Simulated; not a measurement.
# Monolayer SnO, strain -2 %: surface electronic structure, part 2 of 3

Wanted: the bands by layer, the work function or ionisation potential, and valence spectra of monolayer SnO, strain -2 %. Spin–orbit coupling is left out of the bands unless a step names it.

DFT, PBEsol, plane-wave PAW, scalar-relativistic; PAW set soft_1.

So far, gap on the k-mesh (eV): step 2 (relaxing the atoms) 2.57.

### Step 3. Layer-resolved bands, DOS and potential

The main run: bands along the zone's path, the projected DOS and the planar potential.

input.yaml

```yaml
crystal:
  lattice:
    - [3.7226587056, 0.0, 0.0]
    - [0.4978129843, 3.6892235052, 0.0]
    - [0.0, 0.0, 17.73552]
  atoms:
    - { symbol: Sn, position: [0.0148383463, 0.0148383463, 0.5683165203] }
    - { symbol: O, position: [1.0146707408, 0.5146239174, 0.5009441939] }
    - { symbol: O, position: [0.5146239174, 1.0146707408, 0.5009441939] }
    - { symbol: Sn, position: [0.5148669956, 0.5148669956, 0.4335570339] }
kpoints:
  mp_grid: { grid: [8, 8, 1] }
scf:
  occupations: { method: fermi_dirac, width: 0.02 }
  n_extra_bands: 8
hamiltonian:
  xc: pbesol
  pseudopotentials: { kind: paw, paw: { folder: soft_1 }, xc_functional: pbe }
output:
  forces: true
  write_potential: true
  volumetric_format: []
  dos:
    projected: true
    de: 0.05
    e_range: [-30, 12]
    method: { smearing: { sigma: 0.12, scheme: gaussian } }
  eigenstates:
    kpoints:
      - [0.5, 0.0, 0.0]
      - [0.45833333, 0.0, 0.0]
      - [0.41666667, 0.0, 0.0]
      - [0.375, 0.0, 0.0]
      - [0.33333333, 0.0, 0.0]
      - [0.29166667, 0.0, 0.0]
      # [... 38 more points ...]
      - [0.05555556, -0.05555556, 0.0]
      - [0.02777778, -0.02777778, 0.0]
    e_range: [-8.0, 6.0]
    unfold:
      supercell_matrix: [[1, 0, 0], [0, 1, 0], [0, 0, 1]]
      layers:
        axis: 3
        edges: [0.208021, 0.450403, 0.467106, 0.534767, 0.550631, 0.793852]
```

The run is started by

```sh
$ dft run input.yaml --threads 4 --pin off --max-ram 11264MiB --backend cpu --events-out ev --progress --plain --runs-dir out
```

Numbers of over 12 decimals in the logs are rounded to 6 here.

The log of the run:

```text
[...]
Crystal: 4 atoms, lattice volume = 243.575 Å³
Basis set: ecut = 420 eV, 4755 PW (Γ), exchange–correlation on 50×50×240 points (8 copies of the dense FFT grid, shifted against one another)
Bands: 28, of which v1, the nominal top of the filled ones, is band 20 counted from 1 (19 counted from 0)
Symmetry: 2 space group operations
[...]
k-points: 21 of 64 (time reversal used)
[...]
SCF iter   1: F=—  HF=-13024.627911 eV  |F-HF|=—  |Δ(HF+E_count)|=         —  Δρ=7.09e-2  dr2=1.48e1  ethr=3.10e-3  ⟨swp⟩=8.3  Hψ=3337  notcnv=0
[...]
SCF iter  10: F=-13020.900066 eV  HF=-13020.900066 eV  |F-HF|=3.12e-9  |Δ(HF+E_count)|=   5.23e-8  Δρ=3.14e-6  dr2=1.34e-8  ethr=2.50e-10  ⟨swp⟩=20.5  Hψ=5672  notcnv=0
SCF 1 converged in 10 iterations: F = -13020.900066 eV  dr2 = 1.34e-8
[...]
NSCF: frozen V_eff on 46 k-points
SCF converged after 10 iterations
Free energy (F): -13020.900066 eV
[...]
Internal energy: -13020.900066 eV  (E = F + TS)
E sigma→0 (E₀):  -13020.900066 eV
Fermi energy:    -0.063892 eV
[...]
--- Forces (eV/Å), atoms counted from 1 ---
  atom   1  Sn    -0.00334805    -0.00292661     0.01565004
  atom   2  O      0.00189315     0.00456784    -0.00189007
  atom   3  O      0.00477997     0.00126531    -0.00189007
  atom   4  Sn    -0.00332491    -0.00290639    -0.01190012
  max |Σ_I F_I| component: 3.02e-5 eV/Å
--- Band table (eV; the first three rows and the last of 21) ---
  k-point 0: bands = [... 16 lower, -3.9351, -3.5554, -2.0002, -1.6165, 1.7216, 2.0885, 3.9463, 4.0681, ... 4 higher]
  k-point 1: bands = [... 16 lower, -3.9349, -3.6880, -2.2108, -1.5797, 2.1092, 2.4009, 3.5161, 4.1626, ... 4 higher]
  k-point 2: bands = [... 16 lower, -4.1598, -3.7681, -2.6125, -1.5186, 2.5125, 2.7884, 2.9938, 4.0785, ... 4 higher]
  k-point 20: bands = [... 16 lower, -2.8894, -2.4578, -1.7839, -1.5779, 1.4841, 1.8231, 3.6020, 4.0907, ... 4 higher]
```

It took 11 s on 4 threads of Arm Neoverse V2, shared host; peak memory 0.63 GiB.

This step gave:

* free energy: -13020.9001 eV
* Fermi energy: -0.06389 eV
* gap on the k-mesh: 2.578 eV
* zero of energy: valence-band maximum
* share of occupied states in no projected shell: 0.0031 of the occupied states in the window
* ionisation potential, upper face: 5.444 eV
* ionisation potential, lower face: 5.444 eV
* gap on the path: 2.497 eV

A(k,E), total over k along the path and E. Zero: valence-band maximum.

Ten even steps from '0' (0.0 eV⁻¹) to '9' (5.2 eV⁻¹), each cell a mean:
```
320765232035413023410111367233
243246656986353222100034265754
002101443231533333355322400044
000222000016331000000225452200
001364100251122100000120015310
144101354300003333322200120235
410000000000000022233322100000
000000000000000000000000000000
000000000000000000000000000000
000000000000000000000000000000
000000000000000000000000000000
122222333345553345553222222233
420013323210002652223100000122
002220000000022013334652123100
000001232102200210000143443332
023345433453002000000002001333
413200000000341000000000431000
441000222002101232220022122322
233343101531000013335410033100
001544544331012310000023413454
022000000024310000000001110000
510000000000200000000020000000
```
Columns: k along the path (Å⁻¹) from 0 to 3.25 (not evenly spaced); rows upwards: E (eV) from -6.42 to 6.49.

A(k,E), top over k along the path and E. Zero: valence-band maximum.

Ten even steps from '0' (0.00 eV⁻¹) to '9' (1.48 eV⁻¹), each cell a mean:
```
310667343043213045620111358334
132244556977464322200035385544
002101432242634544476432500043
000223000016452000001347552300
002563100141233200000130016200
266201333300014444434300130133
620000000000000034444433200000
000000000000000000000000000000
000000000000000000000000000000
000000000000000000000000000000
000000000000000000000000000000
123322333333331013343332223233
520000000000003763331000000000
002100000000032001122343111000
000000000002300000000000110000
000122100131000000000000000000
001000000000110000000000110000
110000233000000111110011002333
111022000210000001113200021000
000211110010001110000012201111
011000000002100000000000000000
300000000000100000000000000000
```
Columns: k along the path (Å⁻¹) from 0 to 3.25 (not evenly spaced); rows upwards: E (eV) from -6.42 to 6.49.

A(k,E), middle over k along the path and E. Zero: valence-band maximum.

Ten even steps from '_' (0.01 eV⁻¹) to '@' (2.24 eV⁻¹), each cell a mean:
```
--..__::....________......__::____________....__..::::______
::--::........__..::::::..::....____________::::..::......__
____::..________________--............::::......::__________
______::..__________..==....________________..::::==::______
______..====..____::++..__________________________..----..__
__::..____..--++++--____________..__..________________::==++
::__________________________________________________________
____________________________________________________________
____________________________________________________________
____________________________________________________________
____________________________________________________________
....::::::::::----==++####%%**####**##**::......::::::::::--
--::____::****++**++::....__..--::......**::__________::++++
____::----________________....__--**++++##@@++::..::++--____
__________..--====::__....____==--________--@@**####++++++==
__==++==**####********==__..++________________==____::++**##
@@--==--______________..++##::________________..##==::______
####--______......____==--__::--------::____----::++::....__
--==**++**--....::##**..________..------**++..____==++::__..
____::####%%@@%%%%++==::__..::--::__________::==++::==%%@@@@
__::--____________..--##++::________________..::..::..______
**..____________________--__________________--______________
```
Columns: k along the path (Å⁻¹) from 0 to 3.25 (not evenly spaced); rows upwards: E (eV) from -6.42 to 6.49.

Peaks of A(k,E) at the labelled points: for each region the eleven nearest the zero at most, each over 6 % of that point's highest, and the highest may be left out; weight and spread sum the levels within three half widths or 0.3 eV, so near peaks share levels. Peaks of the spectral function, the first 40 of 111 rows:

```tsv
point	weight on	E (eV)	A (1/eV)	weight near the peak	rms spread of levels (eV)
S	total	-6.3	12.72	2	0
S	total	-4.1	12.57	2	0
S	total	-3.32	12.57	2	0
S	total	-0.66	12.72	2	0.001
S	total	2.94	12.67	2	0.001
S	total	6.04	12.4	2	0.001
S	top	-6.3	2.291	0.36	0
S	top	-4.1	1.506	0.24	0
S	top	-3.32	0.639	0.101	0
S	top	-0.66	4.142	0.651	0
S	top	2.94	4.766	0.754	0
S	top	6.04	2.974	0.477	0
S	middle	-6.3	6.454	1.014	0
S	middle	-4.1	7.768	1.235	0
S	middle	-3.32	10.27	1.637	0
S	middle	-0.66	3.932	0.618	0.001
S	middle	2.94	2.516	0.397	0.001
S	middle	6.04	5.365	0.867	0.001
Γ	total	-5.14	6.491	1	0
Γ	total	-4.78	6.506	1	0
Γ	total	-3.92	6.332	1	0
Γ	total	-2.6	6.302	1	0
Γ	total	-2.22	6.325	1	0
Γ	total	-0.66	6.453	1	0
Γ	total	-0.28	6.354	1	0
Γ	total	3.06	6.421	1	0
Γ	total	3.44	6.353	1	0
Γ	total	5.3	7.945	3	0.065
Γ	total	5.42	12.5	3	0.065
Γ	top	-5.14	0.368	0.056	0
Γ	top	-4.78	0.425	0.064	0
Γ	top	-3.92	2.565	0.408	0
Γ	top	-2.22	0.491	0.078	0
Γ	top	-0.28	1.833	0.293	0
Γ	top	3.06	1.635	0.256	0
Γ	top	3.44	1.127	0.176	0
Γ	top	5.42	3.974	0.775	0.05
Γ	top	6.1	2.481	0.389	0
Γ	middle	-5.14	5.175	0.799	0
Γ	middle	-4.78	5.07	0.781	0
```

The DOS has structure finer than the step of the table below, so its rows give means over 2 eV, whole bins alone (the curve runs from -22.5 to 6.26 eV). Peaks (eV: height): total -20.1: 59.6; O 2p -4.6: 2.14, -4.0: 2.23, -3.6: 2.04, -2.3: 2.53; Sn 5s -7.2: 1.66, -6.8: 0.937, -6.2: 0.762, -0.2: 1.05; Sn 5p 3.1: 2.14, 3.5: 2.36, 5.5: 3.48, 6.0: 2.79; O 2s -20.6: 1.45, -17.3: 1.65, -16.8: 1.68, -16.4: 1.30.

DOS against E, zero at the valence-band maximum; means over each step; values in states/eV/cell:

```tsv
E (eV)	total	O 2p	Sn 5s	Sn 5p	O 2s	Sn 4d
-20	10.0	0.0355	0.0155	0.0429	0.259	9.68
-18	1.21	0.00901	0.0683	0.170	0.774	0.183
-16	0.762	0.00326	0.00556	0.0521	0.599	0.0998
-14	0	0	0	0	0	0
-12	0	0	0	0	0	0
-10	0	0	0	0	0	0
-8	0.931	0.476	0.414	0.0266	0.00990	0.00313
-6	1.21	0.691	0.348	0.109	0.0499	0.00549
-4	2.29	1.62	0.180	0.396	0.0535	0.0141
-2	1.96	1.36	0.224	0.324	0.0242	0.00880
0	1.61	0.779	0.386	0.429	0.00287	0.00181
2	0.408	0.0391	0.0180	0.293	0.0323	3.9e-4
4	2.04	0.264	0.141	1.32	0.118	0.00224
```

Sums over each group's atoms; a table of it gives point samples, which can step over narrow peaks. DOS of the group against E, zero at the valence-band maximum; 7 of 8 lines; values in states/eV:

```tsv
E (eV)	layer 2: O 2p	layer 3: Sn 5s	layer 1: Sn 5s	layer 3: Sn 5p	layer 1: Sn 5p	layer 2: O 2s	layer 1: Sn 4d
-22	0	0	0	0	0	0	0
-21	1.9e-4	1.3e-4	1.3e-4	0.00195	0.00195	0.0292	0.0896
-20	0.0965	0.00231	0.00230	0.00593	0.00591	0.0220	14.1
-19	0.00156	0.0349	0.0349	0.0365	0.0365	0.307	0.0220
-18	0.0117	0.0402	0.0402	0.0925	0.0926	0.757	0.0980
-17	0.0112	0.0140	0.0140	0.102	0.102	1.37	0.137
-16	5.5e-4	8.9e-5	8.9e-5	0.00329	0.00330	0.402	0.0274
-15	0	0	0	0	0	0	0
-14	0	0	0	0	0	0	0
-13	0	0	0	0	0	0	0
-12	0	0	0	0	0	0	0
-11	0	0	0	0	0	0	0
-10	0	0	0	0	0	0	0
-9	0	0	0	0	0	0	0
-8	0.267	0.0981	0.0981	0.0132	0.0132	0.00417	9.0e-4
-7	1.06	0.470	0.470	0.0181	0.0181	0.0487	0.00289
-6	0.269	0.102	0.102	0.00301	0.00301	0.0372	7.2e-4
-5	1.77	0.0723	0.0725	0.277	0.277	0.0427	0.00968
-4	1.67	0.177	0.177	0.211	0.211	0.0810	0.00676
-3	1.54	0.00450	0.00450	0.104	0.104	0.0284	0.00654
-2	1.25	0.0733	0.0732	0.119	0.119	0.0319	0.00400
-1	0.879	0.259	0.258	0.236	0.235	0.00835	0.00123
0	0.688	0.231	0.231	0.293	0.294	4.9e-4	5.6e-4
1	0	0	0	0	0	0	0
2	0	0	0	0	0	0	0
3	0.316	0.0477	0.0477	0.954	0.951	0.225	0.00153
4	0.210	0.114	0.114	0.543	0.542	0.0613	7.7e-4
5	0.284	0.0302	0.0302	0.657	0.656	0.0390	0.00116
6	0.437	0.0922	0.0922	1.09	1.09	0.0473	7.3e-4
```

Simulated valence spectra by photon energy, shown to 13 eV, since a deeper line would dwarf them at some energies; the 100 % can be that line's tail at the edge; this run's widths, added to any smearing of the DOS itself: Gaussian 0.6 eV, Lorentzian 0.05 eV. The intensity by binding energy, zero at the valence-band maximum; values in % of the maximum within 13 eV:

```tsv
binding energy (eV)	21.2 eV	100 eV	600 eV	1486.7 eV	5950 eV
-1.0	0.666	0.671	0.909	0.862	0.722
-0.5	4.28	4.14	5.45	5.80	5.81
0.0	47.9	46.1	57.2	60.5	61.6
0.5	91.5	89.3	98.7	97.7	97.4
1.0	66.9	66.0	74.6	74.0	73.7
1.5	58.0	57.3	58.5	53.2	48.9
2.0	74.5	73.9	58.0	40.0	27.5
2.5	94.4	93.4	67.2	40.8	22.8
3.0	81.0	79.7	55.9	31.9	14.6
3.5	79.2	77.8	58.1	36.3	19.5
4.0	88.1	88.2	77.9	58.1	41.7
4.5	97.0	97.2	89.2	68.4	50.0
5.0	91.8	91.3	83.0	63.0	44.5
5.5	45.1	47.7	50.8	42.5	35.4
6.0	20.4	24.2	31.6	29.6	29.2
6.5	27.6	32.4	41.8	40.6	42.4
7.0	52.0	59.0	74.1	74.6	82.1
7.5	45.0	50.3	62.7	63.8	70.9
8.0	16.6	18.2	22.0	21.8	23.3
8.5	4.79	5.23	6.56	6.37	6.46
9.0	0.539	0.658	1.37	1.24	0.831
9.5	0.246	0.348	1.08	0.944	0.460
10.0	0.175	0.281	1.08	0.930	0.391
10.5	0.135	0.249	1.13	0.967	0.366
11.0	0.109	0.235	1.21	1.04	0.365
11.5	-	0.232	1.33	1.13	0.378
12.0	-	0.238	1.48	1.26	0.405
12.5	-	0.253	1.68	1.43	0.445
```

Maxima picked by a test of local sharpness, so broad peaks and shoulders can be missing; peaks within 0.45 eV of a curve's cut are left out. Valence peaks, by row:

```tsv
photon energy (eV)	binding energy (eV)	height (% of the maximum within 13 eV)	main shell	its share (%)
21.2	7.22	57.96	O 2p	98.62
21.2	4.72	100	O 2p	93.92
21.2	2.42	95.51	O 2p	97
21.2	0.4698	92.24	O 2p	89.58
100	20.17	1121	Sn 4d	98.55
100	16.97	73.45	O 2s	79.73
100	7.22	65.22	O 2p	85.94
100	4.72	100	O 2p	92.1
100	2.42	94.55	O 2p	96.09
100	0.4698	89.93	O 2p	90.1
600	20.17	12106	Sn 4d	99.68
600	17.07	336.9	O 2s	53
600	7.17	81.75	Sn 5s	54.29
600	4.67	91.93	O 2p	49.56
600	2.37	68.71	O 2p	65.26
600	0.4198	100	O 2p	39.72
1487	20.17	10400	Sn 4d	99.72
1487	17.12	272.1	Sn 4d	48.03
1487	7.22	83.21	Sn 5s	78.92
1487	4.67	70.46	Sn 5p	30.67
1487	2.32	42.67	O 2p	33.95
1487	0.4198	100	Sn 5s	49.68
5950	20.17	2801	Sn 4d	99.54
5950	17.12	94.55	O 2s	50.72
5950	7.22	92.63	Sn 5s	94.85
5950	4.67	51.07	Sn 5s	49.69
5950	0.3698	100	Sn 5s	66.21
```

[end of part 2 of 3]

[Logs are printed without paths, hosts, clocks, repeated set-up lines and the standing remarks that a program may print on its own settings, such as how far it seeks lower states.]

[Hosts, paths, dates, database ids (printed as entryN), source tags and the programs' standing remarks are cut or masked in the printed files.]

[Maps of the electrostatic potential energy from the program leave out the sawtooth potential of an applied field or a dipole correction, so their vacuum need not be flat; work functions include it.]
